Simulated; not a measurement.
# Preparing BaZrO3 (Pm-3m) as a host crystal

Before any defect goes in: BaZrO3 (Pm-3m) at rest, and how it screens a charge.

Program: an electronic-structure code. Level of theory: plane-wave PAW DFT, PBEsol; relaxation of the host's cell and atoms, in the first sound run; inputs show where later runs differ. Results are calculated unless marked as measured.

Experimental background.

For BaZrO3, cubic perovskite (solid-state synthesised powder, 300 K), “EXAFS study of lead-free relaxor ferroelectric BaTi(1-x)Zr(x)O3 at the Zr K-edge” (2006, arxiv:cond-mat/0602127) gives, by X-ray diffraction: lattice constant a (cubic cell parameter) 4.192 ± 0.001 Å.

For BaZrO3, cubic perovskite (ceramic, earlier study, 10 K), “Broadband dielectric spectroscopy of Ba(Zr,Ti)O3: dynamics of relaxors and diffuse ferroelectrics” (2013, arxiv:1312.3131) quotes earlier work: static dielectric constant (static permittivity) about 40 [polycrystalline ceramic; value quoted from the authors' earlier paper].

This is a report of a sequence of runs, with most program output left out.

## (1) Set-up

It takes space group Pm-3m (No. 221, cubic). Conventional cell: a = 4.212 Å, b = 4.212 Å, c = 4.212 Å, α = 90.00°, β = 90.00°, γ = 90.00°. Nearest to Ba lie 12 O at 2.98 Å. Nearest to Zr lie 6 O at 2.11 Å. Nearest to O lie 2 Zr at 2.11 Å and 4 Ba at 2.98 Å. Farther neighbours and most contacts between anions are not listed.

## (2) Host cell relaxation

Lattice and positions are set free, within the symmetry that the program keeps.

cell/input.yaml reads:

```yaml
crystal:
  lattice:
    - [4.2123872, 0.0, 0.0]
    - [0.0, 4.2123872, 0.0]
    - [0.0, 0.0, 4.2123872]
  atoms:
    - { symbol: Ba, position: [0.0, 0.0, 0.0] }
    - { symbol: Zr, position: [0.5, 0.5, 0.5] }
    - { symbol: O, position: [0.5, 0.0, 0.5] }
    - { symbol: O, position: [0.5, 0.5, 0.0] }
    - { symbol: O, position: [0.0, 0.5, 0.5] }
basis:
  ecutwfc: 420
  xc_grid: 2
hamiltonian:
  xc: pbesol
kpoints:
  mp_grid: { grid: [7, 7, 7] }
scf:
  occupations: { method: fixed }
  max_iter: 100
relax:
  f_tol: 0.005
  max_steps: 60
  cell: {}
output:
  forces: true
  stress: true
checkpoint:
  write: "../cell.run"
  compress: false
  write_wavefunctions: false
  write_every: 100000
```

Run with:

```sh
$ dft run input.yaml --threads 4 --pin off --max-ram 6594MiB --backend cpu --events-out ev --progress --plain --runs-dir out
```

It took 3.5 s on 4 threads of Arm Neoverse V2, shared host; peak memory 0.41 GiB; 12 s of CPU time.

Relaxation path:

```csv
step,energy less that of the first step (eV),largest force component (eV/Å),pressure (GPa),volume (Å³)
1,0.0000,0.0000,-3.52,74.75
2,-0.0209,0.0000,2.09,72.23
3,-0.0235,0.0000,-0.07,73.15
4,-0.0236,0.0000,0.00,73.12
5,-0.0186,0.0000,-0.12,73.12
6,-0.0188,0.0000,0.00,73.07
7*,-0.0187,0.0000,0.00,73.07
```

Relaxation steps marked * repeat the geometry before them on a plane-wave basis chosen anew for their cell, so energy and pressure can jump there. The log counts 2 steps on a newly chosen plane-wave basis, not all of them marked here; energy and pressure can jump at such steps.

Forces are held to the 48 operations that the run works with; a distortion that breaks them can't arise in this run.

```csv
"conventional cell, symmetrised",before,after,change
a (Å),4.212,4.181,-0.8 %
b (Å),4.212,4.181,-0.8 %
c (Å),4.212,4.181,-0.8 %
volume (Å³/atom),14.95,14.61,-2.2 %
```

Final coordinates:

```xyz
5
Lattice="4.1806 0.0000 0.0000 0.0000 4.1806 0.0000 0.0000 0.0000 4.1806" Properties=species:S:1:pos:R:3 pbc="T T T"
Ba    0.0000    0.0000    0.0000
Zr    2.0903    2.0903    2.0903
O     2.0903    0.0000    2.0903
O     2.0903    2.0903    0.0000
O     0.0000    2.0903    2.0903
```

This step gave:

```yaml
pressure: -0.003077 GPa
```

The relaxation ends with a pressure of 0.00 GPa.

## (3) Dielectric tensors of the host

The response to a uniform electric field gives the electronic dielectric tensor.

This step: plane-wave PAW DFPT, PBEsol; dielectric tensors, Born charges and zone-centre modes of the host.

eps/input.yaml reads:

```yaml
crystal:
  lattice:
    - [4.1806367287, 0.0, 0.0]
    - [0.0, 4.1806367287, 0.0]
    - [0.0, 0.0, 4.1806367287]
  atoms:
    - { symbol: Ba, position: [0.0, 0.0, 0.0] }
    - { symbol: Zr, position: [0.5, 0.5, 0.5] }
    - { symbol: O, position: [0.5, 0.0, 0.5] }
    - { symbol: O, position: [0.5, 0.5, 0.0] }
    - { symbol: O, position: [0.0, 0.5, 0.5] }
basis:
  ecutwfc: 420
hamiltonian:
  xc: pbesol
kpoints:
  mp_grid: { grid: [6, 6, 6] }
scf:
  occupations: { method: fixed }
  max_iter: 100
phonons:
  method: dfpt
  dielectric: true
  rigid_motions: translations
```

It took 31 s on 4 threads; peak memory 0.99 GiB.

Electronic dielectric tensor:

```
4.93 0.00 0.00
0.00 4.93 0.00
0.00 0.00 4.93
```

Static dielectric tensor:

```
75.56  0.00  0.00
 0.00 75.56  0.00
 0.00  0.00 75.56
```

The electronic dielectric tensor is isotropic, 4.93. The static dielectric tensor is isotropic, 75.56.

## (4) Outcome

```json
{
 "primitive cell vectors, lengths": "4.181, 4.181, 4.181 Å",
 "electronic dielectric constant": "4.93",
 "static dielectric constant": "75.56",
 "gap on the k-mesh of the response run (PBEsol)": "3.17 eV"
}
```

The cell shrank by 2.2 % in volume. The k-mesh can miss the band edges, so this gap is an upper bound at this level. All at zero temperature.

Computed beside measured:

| quantity | measured | PBEsol |
| --- | --- | --- |
| lattice constant a (Å) | 4.192 | 4.181 (-0.3 %) |
| static dielectric constant (mean of the tensor) | 40 | 75.56 (+88.9 %) |

Measured values from arxiv:cond-mat/0602127 (2006) and arxiv:1312.3131 (2013).

How well it matches: The lattice constant a is off by -0.3 %: good agreement. The static dielectric constant is off by +88.9 %. The grades are ours: good and fair within 0.7 and 1.5 % for the lattice constant a and 10 and 25 % for the static dielectric constant. Zero-point motion and thermal expansion (measured at up to 300 K) are not in the computed lattice constants and static dielectric constant.

[Logs are printed without paths, hosts, clocks, repeated set-up lines and the standing remarks that a program may print on its own settings, such as how far it seeks lower states.]

[Hosts, paths, dates, database ids (printed as entryN), source tags and the programs' standing remarks are cut or masked in the printed files.]

[Runs of the host that timed out are not shown.]

[For some hosts the program warned that the k-mesh of the response run may be too coarse for force constants and the static dielectric constant; such warnings are not always shown.]
